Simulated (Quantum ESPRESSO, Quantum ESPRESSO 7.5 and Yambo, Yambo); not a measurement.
## Converging GW for FeS2 (Marcasite) in Yambo

Aim: raise bands and screening cutoff together for FeS2 (Marcasite) and follow gap.

Main program and level: Quantum ESPRESSO 7.5 and Yambo 5.3.0; PBE and many-body steps on it, plane waves.

The database entry behind the starting cell differs from later determinations by our own check (an axis about 0.6 % short against later determinations), so it need not match the best structure at ambient conditions.

### Step 1. Starting point

The structure is orthorhombic, space group Pnnm (No. 58). The conventional cell has a = 4.440 Å, b = 5.390 Å, c = 3.370 Å, α = 90.00°, β = 90.00°, γ = 90.00°. Nearest to Fe lie 6 S at 2.21 to 2.24 Å. Nearest to S lie 3 Fe at 2.21 to 2.24 Å and 1 S at 2.25 Å. Farther neighbours and most contacts between anions are not listed.

The cell and positions come from the Crystallography Open Database and are kept as given unless a step says otherwise.

### Step 2. Empty states on the mesh, 4×2×4 mesh, 545 bands

This step: Quantum ESPRESSO 7.5; DFT, PBE, plane waves, norm-conserving pseudopotentials.

The sums over transitions need many empty states on a uniform mesh; this step solves for them.

File pw.in:

```
&control
  calculation = 'nscf'
  prefix = 'x'
  outdir = 'o'
  pseudo_dir = 'pseudo'
/
&system
  ibrav = 0
  nat = 6
  ntyp = 2
  ecutwfc = 82.0
  nbnd = 545
  force_symmorphic = .true.
/
&electrons
  conv_thr = 1e-9
  electron_maxstep = 80
  diago_full_acc = .true.
  diago_thr_init = 5e-6
/
ATOMIC_SPECIES
  Fe 55.845 Fe.upf
  S 32.06 S.upf
CELL_PARAMETERS angstrom
  4.4400000000 0.0000000000 0.0000000000
  0.0000000000 5.3900000000 0.0000000000
  0.0000000000 0.0000000000 3.3700000000
ATOMIC_POSITIONS crystal
  Fe 0.0000000000 0.0000000000 0.0000000000
  Fe 0.5000000000 0.5000000000 0.5000000000
  S 0.2030000000 0.3750000000 0.0000000000
  S 0.2970000000 0.8750000000 0.5000000000
  S 0.7970000000 0.6250000000 0.0000000000
  S 0.7030000000 0.1250000000 0.5000000000
K_POINTS automatic
  4 2 4 0 0 0
```

Launch:

```bash
OMP_NUM_THREADS=1 mpirun -n 16 pw.x -nk 4 -in pw.in > pw.out
```

The log of the run:

```text
Program PWSCF v.7.5 starts

     This program is part of the open-source Quantum ESPRESSO suite
     for quantum simulation of materials; please cite
         "P. Giannozzi et al., J. Phys.:Condens. Matter 21 395502 (2009);
         "P. Giannozzi et al., J. Phys.:Condens. Matter 29 465901 (2017);
         "P. Giannozzi et al., J. Chem. Phys. 152 154105 (2020);
     in publications or presentations arising from this work. More details at

     Atomic positions and unit cell read from directory:
     o/x.save/

     Message from routine setup:
[...]
196.7620

          k = 0.0000 0.0000-0.6588 (  6846 PWs)   bands (ev):

[...]
41.4231  41.4231  42.2441  42.2441  42.8746  42.8746  44.1644  44.1644
     [... 57 further rows ...]
   194.3977 194.3977 194.8821 194.8821 195.4104 195.4104 195.4243 195.4243
   196.3542

          k = 0.0000-0.4119 0.0000 (  6806 PWs)   bands (ev):

     [... further k-points ...]

     highest occupied, lowest unoccupied level (ev):    12.7389   13.5674

     XML data file, pseudopotentials, collected wavefunctions

=------------------------------------------------------------------------------=
   JOB DONE.
=------------------------------------------------------------------------------=
```

It took 4.3 min on 16 MPI ranks of Arm Neoverse V1, shared host; peak memory 2.8 GiB; 64 min of CPU time.

Numbers from this step:

```yaml
gap: 0.8286 eV
k_of_the_valence_top: 0.25, 0, 0.25
k_of_the_conduction_bottom: 0, -0.5, -0.5
least_direct_gap: 1.171 eV
k_points_computed: 18
lowest_point_of_the_top_converged_band_above_the_valence_top: 181.5398 eV
```

On this mesh the gap is 0.829 eV.

The density comes from a self-consistent run that is not shown.

### Step 3. Conversion and set-up

This step: Yambo 5.3.0; conversion and set-up on PBE, plane waves, norm-conserving pseudopotentials.

The states are converted to the many-body program's format and the q mesh is built.

Launch:

```bash
(cd o/x.save; p2y > p2y.log; mv SAVE ../..); yambo > setup.log
```

The log of the run:

```text
 Yambo, version 5.3.0

 [02] CORE Variables Setup
 =========================

  [02.01] Unit cells
  ==================

  Cell kind             :  Unknown
  Atoms in the cell     :  Fe  S
  number of Fe atoms    :  2
  number of S  atoms    :   4

  List of atomic masses
  Mass of Fe    :  55.84500
  Mass of S     :  32.06000

  List of atomic coordinates    : [cc]
  Fe1       :  0.000000  0.000000  0.000000  order 1
  Fe2       :  4.195192  5.092812  3.184189  order 2
  S1       :  1.703248  3.819609  0.000000  order 3
  S2       :  2.491944  8.912421  3.184189  order 4
[...]
K/Q-points units:
 rlu = crystal or reduced units; cc = cartesian coordinates; iku = interal k-units

 Q [ 1]         [rlu]:  0.000000  0.000000  0.000000
 Q [ 2]         [rlu]:  0.000000  0.000000  0.250000
 Q [ 3]         [rlu]:  0.000000  0.000000 -0.500000
[...]
Q [ 8]         [rlu]:  0.250000  0.000000  0.250000
 Q [ 9]         [rlu]:  0.250000  0.000000 -0.500000
 Q [10]         [rlu]:  0.250000 -0.500000  0.000000
     [... 6 further rows ...]
 Q [17]         [rlu]: -0.500000 -0.500000  0.250000
 Q [18]         [rlu]: -0.500000 -0.500000 -0.500000

  [03.01] X indexes
  =================

   [03.01.01] Sigma indexes
   ========================

 [06] Game Over & Game summary
```

### Step 4. 92 bands, 74.8 eV

Now the one-shot GW correction: screening in the RPA, then the self-energy of the levels asked for.

This step: G0W0 on PBE, plane waves, norm-conserving pseudopotentials.

File gw1.in:

```
HF_and_locXC
gw0
dyson
ppa
em1d
rim_cut
RandQpts= 1000000
RandGvec= 1 RL
EXXRLvcs= 82 Ry
VXCRLvcs= 328 Ry
Chimod= "HARTREE"
% BndsRnXp
 1 | 92 |
%
NGsBlkXp= 5.5 Ry
% LongDrXp
 1 | 1 | 1 |
%
% GbndRnge
 1 | 92 |
%
DysSolver= "n"
ExtendOut
PPAPntXp= 27.21138 eV
% QPkrange
 8 | 8 | 27 | 30 |
 6 | 6 | 27 | 30 |
 1 | 1 | 27 | 30 |
%
```

Launch:

```bash
OMP_NUM_THREADS=1 mpirun -n 16 yambo -F gw1.in -J gw1 -C gw1 > gw1.log
```

The log of the run:

```text
 Yambo, version 5.3.0

 [02] CORE Variables Setup
 =========================

  [... cell, symmetries and grids as in the set-up ...]

  [02.05] Energies & Occupations
  ==============================

  [X] === General ===
  [X] Electronic Temperature                        :  0.000000  0.000000 [eV K]
  [X] Bosonic    Temperature                        :  0.000000  0.000000 [eV K]
  [X] Finite Temperature mode                       : no
  [X] El. density                                   :  0.69436E+24 [cm-3]
  [X] Fermi Level                                   :  12.73887 [eV]

  [X] === Gaps and Widths ===
  [X] Conduction Band Min                           :  0.828551 [eV]
  [X] Valence Band Max                              :  0.000000 [eV]
  [X] Filled Bands                                  :  28
  [X] Empty Bands                                   :    29   545
  [X] Direct Gap                                    :  1.171309 [eV]
  [X] Direct Gap localized at k                     :   6
  [X] Indirect Gap                                  :  0.828551 [eV]
  [X] Indirect Gap between kpts                     :   8   6
  [X] Last valence band width                       :  0.925233 [eV]
  [X] 1st conduction band width                     :  0.947475 [eV]

 [03] Transferred momenta grid and indexing
 ==========================================

 IBZ Q-points                                      :  18
 BZ  Q-points                                      :   32

 K/Q-points units:
 rlu = crystal or reduced units; cc = cartesian coordinates; iku = interal k-units

 Q [ 1]         [rlu]:  0.000000  0.000000  0.000000
 Q [ 2]         [rlu]:  0.000000  0.000000  0.250000
 Q [ 3]         [rlu]:  0.000000  0.000000 -0.500000
 Q [ 4]         [rlu]:  0.000000 -0.500000  0.000000
 Q [ 5]         [rlu]:  0.000000 -0.500000  0.250000
 Q [ 6]         [rlu]:  0.000000 -0.500000 -0.500000
 Q [ 7]         [rlu]:  0.250000  0.000000  0.000000
 Q [ 8]         [rlu]:  0.250000  0.000000  0.250000
 Q [ 9]         [rlu]:  0.250000  0.000000 -0.500000
 Q [10]         [rlu]:  0.250000 -0.500000  0.000000
     [... 6 further rows ...]
 Q [17]         [rlu]: -0.500000 -0.500000  0.250000
 Q [18]         [rlu]: -0.500000 -0.500000 -0.500000

 [04] Coloumb potential Random Integration (RIM)
 ===============================================

  [04.01] RIM initialization
  ==========================

  * Diagonal components only detected *

  8 x (sBL volume)        :  0.113941 [a.u.]
  sBZ random points       :  1000000
  Points outside the sBZ  :   7992674
  RL volume               :  0.455765 [a.u.]
  Integrated volume       :  0.456183 [a.u.]

  [04.02] RIM integrals
  =====================

  Gamma point sphere radius             :  0.087938 [a.u.]
  Points outside the sphere             :   799957
  [Int_sBZ(q=0) 1/q^2]*(Vol_sBZ)^(-1/3) =:  7.516099
                                 should be <:  7.795600

  Summary of Coulomb integrals for non-metallic bands |Q|[au] RIM/Bare

  Q [1] 0.100000E-4 0.964146 * Q [7] 0.187214 0.870156
  Q [2] 0.246656 1.041117 * Q [4] 0.308434 1.164716
  Q [8] 0.309658 1.012278 * Q [10] 0.360805 1.082167
  Q [13] 0.374428 0.969121 * Q [5] 0.394931 1.085846
  Q [11] 0.437058 1.051129 * Q [14] 0.448369 0.993112
  Q [16] 0.485106 1.017945 * Q [3] 0.493311 1.016749
  Q [9] 0.527641 1.011751 * Q [17] 0.544212 1.015843
  Q [6] 0.581797 1.024693 * Q [12] 0.611176 1.019169
  Q [15] 0.619316 1.004391 * Q [18] 0.691870 1.010305

 [05] Dipoles
 ============

  [05.01] Setup: observables and procedures
  =========================================

  [WARNING] [x,Vnl] slows the Dipoles computation. To neglect it rename the ns.kb_pp file

 [06] Dynamic Dielectric Matrix (PPA)
 ====================================

 [SLK-Inversion]  Pools        :   4
 [SLK-Inversion]  BLACS grid   :  2  2

 [WR./gw1//ndb.pp]---------------------------------------------------------------
  Brillouin Zone Q/K grids (IBZ/BZ)                :   18   32   18   32
  RL vectors                                       :   8413 [WF]
  Coulomb cutoff potential                         : none
  Electronic Temperature                           :  0.000000 [K]
  Bosonic    Temperature                           :  0.000000 [K]
  PPA    diel. fun.  energies                      : Perdew, Burke & Ernzerhof(X)+Perdew, Burke & Ernzerhof(C)
  wavefunctions                                    : Perdew, Burke & Ernzerhof(X)+Perdew, Burke & Ernzerhof(C)
  Global Gauge                                     : length
  X matrix size                                    :  137
  X band range                                     :    1   92
  X e/h energy range                               : -1.000000 -1.000000 [eV]
  X Time ordering                                  : R
  X Hxc Kernel                                     : HARTREE
  X Drude frequency                                :  0.000000  0.000000
  X poles                                          :  100.0000 [o/o]
  RL vectors in the sum                            :   8413
  [r,Vnl] included                                 : yes
  Field direction                                  :  0.577350E-5  0.577350E-5  0.577350E-5
  BZ energy Double Grid                            : no
  BZ energy DbGd points                            : 0
  BZ Q point size factor                           : -1.000000
  X Optical Averaged directions                    : none

 [07] Local Exchange-Correlation + Non-Local Fock
 ================================================

 [VXC] Plane waves :   54623
 [EXS] Plane waves :   6815

 QP @ state[ 1 ] K range:  1  1
 QP @ state[ 1 ] b range:  27  30
 QP @ state[ 2 ] K range:   6   6
 QP @ state[ 2 ] b range:  27  30
 QP @ state[ 3 ] K range:   8   8
 QP @ state[ 3 ] b range:  27  30

 [xc] Functional : Perdew, Burke & Ernzerhof(X)+Perdew, Burke & Ernzerhof(C)
 [xc] LIBXC used to calculate xc functional
  PP Number of Atomic Species                      :  2
  NLCC RL compoments                               :   54623
  PP Number of Atomic Species                      :  2
  NLCC RL compoments                               :   54623

 [xc] E_xc :  -35.09857 [Ha]
      E_xc :  -70.19714 [Ry]

  Local XC kind (lXC) : Perdew, Burke & Ernzerhof(X)+Perdew, Burke & Ernzerhof(C)
  Non-Local XC kind (nlXC) : Hartree-Fock

  Corrections @ K [1] :  [eV]
 <27|nlXC|27> = -30.39589  0.14148E-16 <27|lXC|27> = -26.40825 -0.37725E-15
 <28|nlXC|28> = -27.58977  0.17580E-18 <28|lXC|28> = -25.53870 -0.37855E-15
 <29|nlXC|29> = -9.678110  0.43484E-17 <29|lXC|29> = -13.29750  0.37763E-15
 <30|nlXC|30> = -22.27413  0.10258E-18 <30|lXC|30> = -26.69402 -0.11399E-18

  Corrections @ K [6] :  [eV]
 <27|nlXC|27> = -32.52910  0.43903E-17 <27|lXC|27> = -27.10643 -0.75516E-15
 <28|nlXC|28> = -32.52960 -0.30184E-17 <28|lXC|28> = -27.10621 -0.18881E-15
[...]
Corrections @ K [8] :  [eV]
[...]
<28|nlXC|28> = -29.65247  0.49763E-17 <28|lXC|28> = -25.34800  0.37753E-15
 <29|nlXC|29> = -17.87485 -0.17864E-17 <29|lXC|29> = -23.79391 -0.11802E-15
 <30|nlXC|30> = -18.64291 -0.36072E-17 <30|lXC|30> = -23.72912  0.18865E-15

 [08] Dyson equation: Newton solver
 ==================================

  [08.01] G0W0 (W PPA)
  ====================

  [  GW  ] Bands range     :    1   92
  [GW/PPA] G damping       :  0.100000 [eV]

  QP @ state[ 1 ] K range:  1  1
  QP @ state[ 1 ] b range:  27  30
  QP @ state[ 2 ] K range:   6   6
  QP @ state[ 2 ] b range:  27  30
  QP @ state[ 3 ] K range:   8   8
  QP @ state[ 3 ] b range:  27  30

   Sc/G bands                                       :    1   92
   Sc/G damping                                     :  0.100000 ev
   Sc bands terminator                              : no
   Sx RL components                                 :   6815

   QP @ state[ 1 ] K range                          :  1  1
   QP @ state[ 1 ] b range                          :  27  30
   QP @ state[ 2 ] K range                          :   6   6
   QP @ state[ 2 ] b range                          :  27  30
   QP @ state[ 3 ] K range                          :   8   8
   QP @ state[ 3 ] b range                          :  27  30
   GF energies kind                                 : Perdew, Burke & Ernzerhof(X)+Perdew, Burke & Ernzerhof(C)
   GF WF`s kind                                     : Perdew, Burke & Ernzerhof(X)+Perdew, Burke & Ernzerhof(C)
   Xs energies kind                                 : Perdew, Burke & Ernzerhof(X)+Perdew, Burke & Ernzerhof(C)
   Xs WF`s kind                                     : Perdew, Burke & Ernzerhof(X)+Perdew, Burke & Ernzerhof(C)

 [11] Game Over & Game summary
```

Numbers from this step:

```
G0W0 gap on the points computed              : 0.6839 eV
starting gap on the mesh                     : 0.8286 eV
k of the valence top                         : 0.25, 0, 0.25
k of the conduction bottom                   : 0, 0, 0
least direct G0W0 gap on the computed points : 1.059 eV
Z at the valence top                         : 0.7219
Z at the conduction bottom                   : 0.7900
```

The gap on the mesh goes from 0.83 eV to 0.68 eV, a correction of −0.14 eV.

(Continued in part 2 of 2.)

[Paths, hosts, dates, memory and timing lines, banners, echoed tables and standing remarks are left out of the program output.]

[Logs are printed without paths, hosts, clocks, repeated set-up lines and the standing remarks that a program may print on its own settings, such as how far it seeks lower states.]

[Runs of the session that timed out or met a known fault of the program may be left out.]

[Hosts, paths, dates, database ids (printed as entryN), source tags and the programs' standing remarks are cut or masked in the printed files.]
